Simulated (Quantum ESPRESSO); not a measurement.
## Bands by layer and vacuum level of bilayer H-MoS2

Aim: the bands that angle-resolved photoemission would see on bilayer H-MoS2, and the vacuum level.

What experiments report for this system:
- Band energy, shift of valence band maximum towards Fermi level from monolayer to bilayer: 0.15 eV (spatially resolved valence-band photoemission (XPEEM); APCVD-grown islands on graphite; 20 K; Difference between two island locations on HOPG, from angle-integrated spectra relative to Fermi level; measurement temperature not shown in the passage). “Inter-Layer Coupling Induced Valence Band Edge Shift in Mono- to Few-Layer MoS2”, 2017, pmc:5233980.
- Band energy, upper valence subband at Gamma (VB maximum), binding energy against Fermi level (approximate): 1.3 eV (ARPES; MBE-grown, nominal 1.4 ML, bilayer growth on graphene/Ir(111); 20 K; Mixed-thickness sample (1.4 ML total coverage); relative to the substrate-dependent Fermi level). “Narrow photoluminescence peak of epitaxial MoS2 on graphene/Ir(111)”, 2018, arxiv:1809.01886.
- Band energy, valence band maximum at Gamma relative to Fermi level, bilayer: -1.25 eV (ARPES; CVD bilayer flake transferred onto epitaxial graphene on SiC; 300 K; Referenced to the Fermi level, so depends on doping and band alignment with the graphene/SiC substrate). “Large area molybdenum disulphide- epitaxial graphene vertical Van der Waals heterostructures”, 2016, pmc:4894673.

Program: Quantum ESPRESSO 7.5. Level of theory: DFT, PBE, plane waves, ultrasoft GBRV pseudopotentials, scalar-relativistic. Results are calculated unless marked as measured.

This is a report of a sequence of runs, with most program output left out.

The database entry behind the starting cell differs from later determinations by our own check (about 0.3 % long), so it need not match the best structure at ambient conditions.

### 1. Starting point

It takes space group P6_3/mmc (No. 194, hexagonal). The conventional cell has a = 3.169 Å, b = 3.169 Å, c = 12.324 Å, α = 90.00°, β = 90.00°, γ = 120.00°. Nearest to Mo lie 6 S at 2.41 Å. Nearest to S lie 3 Mo at 2.41 Å. Farther neighbours and most contacts between anions are not listed.

As a file:

```cif
data_structure
_symmetry_space_group_name_H-M 'P6_3/mmc'
_symmetry_Int_Tables_number 194
_cell_length_a 3.1690
_cell_length_b 3.1690
_cell_length_c 12.3240
_cell_angle_alpha 90.000
_cell_angle_beta 90.000
_cell_angle_gamma 120.000
_cell_volume 107.18
loop_
_atom_site_label
_atom_site_type_symbol
_atom_site_symmetry_multiplicity
_atom_site_Wyckoff_symbol
_atom_site_fract_x
_atom_site_fract_y
_atom_site_fract_z
_atom_site_occupancy
Mo1 Mo 2 c 0.66667 0.33333 0.75000 1
S1 S 4 f 0.66667 0.33333 0.37700 1
```

### 2. The crystal that the slab is cut from: self-consistent run

The crystal itself, as given and without relaxation, is the reference for what the surface changes.

File scf.in:

```
&control
  calculation = 'scf'
  prefix = 'pes'
  outdir = './tmp'
  pseudo_dir = './pp'
  tprnfor = .true.
  tstress = .true.
/
&system
  ibrav = 0
  nat = 6
  ntyp = 2
  ecutwfc = 40.0
  ecutrho = 200.0
  occupations = 'smearing'
  nbnd = 38
  smearing = 'fd'
  degauss = 0.00147
/
&electrons
  conv_thr = 3.6e-08
  mixing_beta = 0.5
  electron_maxstep = 120
/
ATOMIC_SPECIES
Mo 95.9500 mo_pbe_v1.uspp.F.UPF
S 32.0600 s_pbe_v1.4.uspp.F.UPF
CELL_PARAMETERS angstrom
 3.169000000 0.000000000 0.000000000
 -1.584500000 2.744434505 0.000000000
 0.000000000 0.000000000 12.324000000
ATOMIC_POSITIONS crystal
Mo 0.666666667 0.333333333 0.750000000
Mo 0.333333333 0.666666667 0.250000000
S 0.666666667 0.333333333 0.377000000
S 0.333333333 0.666666667 0.877000000
S 0.666666667 0.333333333 0.123000000
S 0.333333333 0.666666667 0.623000000
K_POINTS automatic
12 12 4 0 0 0
```

Started as:

```sh
$ OMP_NUM_THREADS=1 mpirun -n 4 pw.x -nk 4 -in scf.in > scf.out
```

Elapsed: 13 s, on 4 MPI ranks of AMD EPYC 9R45, shared host; 51 s of CPU time.

Numbers from this step:

| Quantity | Value |
| --- | --- |
| free energy | -5108.3543 eV |
| Fermi energy | 11.42 eV |
| pressure | 1.695 GPa |
| gap on the k-mesh | 0.8877 eV |

At this level the gap is 0.89 eV on the k-mesh of the self-consistent run, which can miss the band edges.

### 3. The crystal that the slab is cut from: levels for the DOS

The levels for the density of states are solved on the fixed potential, without another SCF cycle.

nscf.in, as its differences from scf.in of step 2:

```diff
@@ -1,3 +1,3 @@
 &control
-  calculation = 'scf'
+  calculation = 'nscf'
   prefix = 'pes'
@@ -5,4 +5,3 @@
   pseudo_dir = './pp'
-  tprnfor = .true.
-  tstress = .true.
+  verbosity = 'high'
 /
@@ -23,2 +22,3 @@
   electron_maxstep = 120
+  diago_full_acc = .true.
 /
```

Started as:

```sh
$ OMP_NUM_THREADS=1 mpirun -n 4 pw.x -nk 4 -in nscf.in > nscf.out
```

It took 12 s on 4 MPI ranks.

### 4. Projected DOS and spectra

projwfc.x splits the states by atom and shell, which the spectra need, since each shell has its own cross section.

File projwfc.in:

```
&projwfc
  prefix = 'pes'
  outdir = './tmp'
  filpdos = 'pes'
  ngauss = 0
  degauss = 0.00735
  DeltaE = 0.05
  Emin = -18.58
  Emax = 23.42
/
```

Started as:

```sh
$ OMP_NUM_THREADS=1 mpirun -n 4 projwfc.x -nk 4 -in projwfc.in > projwfc.out
```

Elapsed: 1.5 s, on 4 MPI ranks; 5.4 s of CPU time.

Numbers from this step:

```yaml
zero_of_energy: valence-band maximum
gap_from_the_dos_mesh: 0.888 eV
share_of_occupied_states_in_no_projected_shell: 0.0073 of the occupied states in the window
```

The DOS has structure finer than the step of the table below, so its rows give means over 1 eV, whole bins alone (the curve runs from -16.6 to 6.66 eV). Peaks (eV: height): total -12.7: 10.1, -3.7: 8.79, 1.7: 9.3, 2.1: 11.1; S 3p -5.6: 4.34, -4.4: 4.00, -3.7: 5.14, -2.4: 5.38; Mo 4d -3.7: 3.04, -1.4: 4.48, 1.7: 6.24, 2.1: 6.45; S 3s -12.7: 7.82; Mo 5p -12.9: 1.43, -3.7: 0.347, -2.4: 0.291, 6.1: 0.303.

DOS against E, zero at the valence-band maximum; means over each step; values in states/eV/cell:

```
E (eV)   total     S 3p    Mo 4d     S 3s    Mo 5p    Mo 5s
   -16       0        0        0        0        0        0
   -15   0.333  0.00551  0.00187    0.180   0.0395    0.105
   -14    1.45   0.0293   0.0330    0.811    0.372    0.203
   -13    6.13   0.0780    0.608     4.37    0.964    0.104
   -12  0.0881   6.6e-4   0.0140   0.0707  0.00260   6.4e-5
   -11       0        0        0        0        0        0
   -10       0        0        0        0        0        0
    -9       0        0        0        0        0        0
    -8       0        0        0        0        0        0
    -7   0.228    0.146   0.0466  0.00643   0.0100   0.0170
    -6    4.87     2.99     1.37   0.0811    0.198    0.190
    -5    3.66     2.23    0.955    0.189    0.166   0.0910
    -4    6.00     3.44     1.90    0.241    0.250    0.111
    -3    4.60     2.67     1.61   0.0989    0.160   0.0231
    -2    5.04     3.45     1.22    0.113    0.186   0.0161
    -1    3.47     1.14     2.10   0.0523    0.109   0.0186
     0   0.132   0.0488   0.0744  0.00589  0.00101  0.00101
     1    1.92    0.529     1.27   0.0333   0.0150   0.0212
     2    7.83     2.54     4.77    0.137   0.0800   0.0536
     3    3.97     1.62     2.00    0.120   0.0421  0.00400
     4    2.26    0.942     1.10    0.119   0.0164  0.00264
     5  0.0668  0.00565  0.00458  0.00277  0.00206   0.0279
     6    1.38    0.132   0.0621   0.0668    0.151    0.428
```

The spectra weight each projected shell by its atomic cross section (Dirac–Hartree–Slater) and angular factor, for unpolarised light with the analyser at 60° from the beam. Broadening, on top of any smearing of the DOS itself: a Gaussian of 0.2 eV and a Lorentzian of 0.05 eV plus 0.08 times the binding energy (full widths). Curves are cut 10 eV under the photon energy, above any shell that the free atom's threshold puts out of reach, or at the lower edge of the window: 11.2 eV at 21.2 eV, 16.7 eV at 40.8 eV, 16.7 eV at 1486.7 eV, 16.7 eV at 2150 eV and 16.7 eV at 9251.7 eV. Dipole terms alone, which is rough above 3 keV; no background, satellites or final-state effects.

Share of each shell in the spectrum's area (%), by photon energy:

```
shell  21.2 eV  40.8 eV  1486.7 eV  2150 eV  9251.7 eV
Mo 5s      0.0      0.1        1.0      1.5        5.4
Mo 5p      0.2      0.2        1.0      1.3        2.1
Mo 4d     70.9     81.6       43.5     39.0       14.8
 S 3s      0.0      7.2       33.0     39.8       69.5
 S 3p     28.9     10.9       21.4     18.5        8.2
```

Cross sections used, in Mb an electron:

```
shell  21.2 eV  40.8 eV  1486.7 eV  2150 eV  9251.7 eV
Mo 5s    0.022    0.027     2.2e-4   1.1e-4     5.6e-6
Mo 5p    0.086    0.014     7.5e-5   3.5e-5     8.0e-7
Mo 4d      5.0      1.6     8.4e-4   2.7e-4     1.5e-6
 S 3s        -     0.21     9.8e-4   4.3e-4     1.0e-5
 S 3p      1.1     0.14     2.5e-4   8.0e-5     5.0e-7
```

### 5. Relaxing the atoms

System of this step: MoS2. The cell holds 6 atoms: 4 S and 2 Mo. Cell: a = 3.169 Å, b = 3.169 Å, c = 24.292 Å, α = 90.0°, β = 90.0°, γ = 120.0°. It derives from MoS2. How the cell was made: sheets cut from a layered crystal; 2 sheets. Regions: L1, 1 atom (1 S); L2, 1 atom (1 Mo); L3, 1 atom (1 S); rest, 3 atoms (2 S and 1 Mo). Vacuum lies along c.

Levels and vacuum steps follow bond lengths, so the atoms are relaxed first. A dispersion term is on, which sets the spacing of the sheets.

File relax.in:

```
&control
  calculation = 'vc-relax'
  prefix = 'pes'
  outdir = './tmp'
  pseudo_dir = './pp'
  tprnfor = .true.
  nstep = 45
  forc_conv_thr = 0.00117
/
&system
  ibrav = 0
  nat = 6
  ntyp = 2
  ecutwfc = 40.0
  ecutrho = 200.0
  occupations = 'smearing'
  nbnd = 34
  smearing = 'fd'
  degauss = 0.00147
  vdw_corr = 'dft-d3'
  dftd3_version = 4
/
&electrons
  conv_thr = 3.6e-08
  mixing_beta = 0.3
  electron_maxstep = 120
  mixing_mode = 'local-TF'
/
&ions
/
&cell
  cell_dofree = '2Dxy'
/
ATOMIC_SPECIES
S 32.0600 s_pbe_v1.4.uspp.F.UPF
Mo 95.9500 mo_pbe_v1.uspp.F.UPF
CELL_PARAMETERS angstrom
 3.169000000 0.000000000 0.000000000
 -1.584500000 2.744434505 0.000000000
 0.000000000 0.000000000 24.292296000
ATOMIC_POSITIONS crystal
S 0.333333333 0.666666667 0.691260143
Mo 0.666666667 0.333333333 0.626830333
S 0.333333333 0.666666667 0.562400524
S 0.666666667 0.333333333 0.437599476
Mo 0.333333333 0.666666667 0.373169667
S 0.666666667 0.333333333 0.308739857
K_POINTS automatic
12 12 1 0 0 0
```

Started as:

```sh
$ OMP_NUM_THREADS=1 mpirun -n 4 pw.x -nk 4 -in relax.in > relax.out
```

It took 88 s on 4 MPI ranks.

Step by step:

```
step  energy less that of the first step (eV)  largest force (eV/Å)  volume (Å³)
   1                                   0.0000                0.0779       211.27
   2                                  -0.0032                0.0239       210.64
   3                                  -0.0050                0.0354       209.95
   4                                  -0.0058                0.0556       209.29
   5                                  -0.0060                0.0423       209.09
   6                                  -0.0061                0.0143       208.95
   7                                  -0.0052                0.0142       208.95
```

```
cell as run  before  after  change
      a (Å)   3.169  3.152  -0.6 %
      b (Å)   3.169  3.152  -0.6 %
```

The relaxed structure:

```xyz
6
Lattice="3.1515 0.0000 0.0000 -1.5758 2.7293 0.0000 0.0000 0.0000 24.2923" Properties=species:S:1:pos:R:3
S     0.0000    1.8195   16.7924
Mo    1.5758    0.9098   15.2256
S     0.0000    1.8195   13.6597
S     1.5758    0.9098   10.6326
Mo    0.0000    1.8195    9.0667
S     1.5758    0.9098    7.4999
```

This step gave:

| Quantity | Value |
| --- | --- |
| free energy | -5110.5144 eV |
| Fermi energy | 3.446 eV |
| pressure | -0.02100 GPa |
| gap on the k-mesh | 1.298 eV |

The relaxation ends with a largest force of 0.014 eV/Å.

### 6. Self-consistent run

The self-consistent run comes first.

File scf.in:

```
&control
  calculation = 'scf'
  prefix = 'pes'
  outdir = './tmp'
  pseudo_dir = './pp'
  tprnfor = .true.
/
&system
  ibrav = 0
  nat = 6
  ntyp = 2
  ecutwfc = 40.0
  ecutrho = 200.0
  occupations = 'smearing'
  nbnd = 34
  smearing = 'fd'
  degauss = 0.00147
/
&electrons
  conv_thr = 3.6e-08
  mixing_beta = 0.3
  electron_maxstep = 120
  mixing_mode = 'local-TF'
/
ATOMIC_SPECIES
S 32.0600 s_pbe_v1.4.uspp.F.UPF
Mo 95.9500 mo_pbe_v1.uspp.F.UPF
CELL_PARAMETERS angstrom
 3.151543950 -0.000000000 0.000000000
 -1.575771970 2.729317120 0.000000000
 0.000000000 0.000000000 24.292296000
ATOMIC_POSITIONS crystal
S 0.333333330 0.666666670 0.691263250
Mo 0.666666670 0.333333330 0.626765480
S 0.333333330 0.666666670 0.562305040
S 0.666666670 0.333333330 0.437694960
Mo 0.333333330 0.666666670 0.373234520
S 0.666666670 0.333333330 0.308736750
K_POINTS automatic
12 12 1 0 0 0
```

Started as:

```sh
$ OMP_NUM_THREADS=1 mpirun -n 4 pw.x -nk 4 -in scf.in > scf.out
```

Wall time 18 s (4 MPI ranks).

This step gave:

- free energy: -5108.3783 eV

### 7. Planar potential and vacuum level

pp.x writes the bare plus Hartree potential and average.x takes its planar mean, whose flat part in the vacuum is the vacuum level.

File pp.in:

```
&inputpp
  prefix = 'pes'
  outdir = './tmp'
  filplot = 'v.dat'
  plot_num = 11
/
```

File average.in:

```
1
v.dat
1.0
400
3
3.779
```

Started as:

```sh
$ OMP_NUM_THREADS=1 pp.x -in pp.in > pp.out
$ OMP_NUM_THREADS=1 average.x < average.in > average.out
```

The job ended after 2.5 s (1 MPI rank).

This step gave:

| Property | Result |
| --- | --- |
| ionisation potential, upper face | 5.496 eV |
| upper vacuum level less the lowest empty level (Kohn–Sham affinity) | 4.198 eV |
| ionisation potential, lower face | 5.496 eV |

From the valence-band maximum. Table of planar mean, electrostatic potential by z:

```
z (Å)  planar mean, electrostatic potential (eV)
  0.0                                       5.50
  0.5                                       5.50
  1.0                                       5.50
  1.5                                       5.50
  2.0                                       5.50
  2.5                                       5.50
  3.0                                       5.50
  3.5                                       5.50
  4.0                                       5.49
  4.5                                       5.49
  5.0                                       5.47
  5.5                                       5.40
  6.0                                       5.03
  6.5                                       3.27
  7.0                                      -4.73
  7.5                                      -13.9
  8.0                                      -7.88
  8.5                                      -11.8
  9.0                                      -27.7
  9.5                                      -16.7
 10.0                                      -6.38
 10.5                                      -13.5
 11.0                                      -8.30
 11.5                                       2.04
 12.0                                       4.52
 12.5                                       4.00
 13.0                                     -0.960
 13.5                                      -12.6
 14.0                                      -10.7
 14.5                                      -7.65
 15.0                                      -24.3
 15.5                                      -22.7
 16.0                                      -6.88
 16.5                                      -11.5
 17.0                                      -11.8
 17.5                                    -0.0410
 18.0                                       4.34
 18.5                                       5.25
 19.0                                       5.44
 19.5                                       5.48
 20.0                                       5.49
 20.5                                       5.50
 21.0                                       5.50
 21.5                                       5.50
 22.0                                       5.50
 22.5                                       5.50
 23.0                                       5.50
 23.5                                       5.50
 24.0                                       5.50
```

[end of part 1 of 3]

[Logs are printed without paths, hosts, clocks, repeated set-up lines and the standing remarks that a program may print on its own settings, such as how far it seeks lower states.]

[Hosts, paths, dates, database ids (printed as entryN), source tags and the programs' standing remarks are cut or masked in the printed files.]

[Maps of the electrostatic potential energy from the unnamed code leave out the sawtooth potential of an applied field or a dipole correction, so their vacuum need not be flat; work functions include it.]
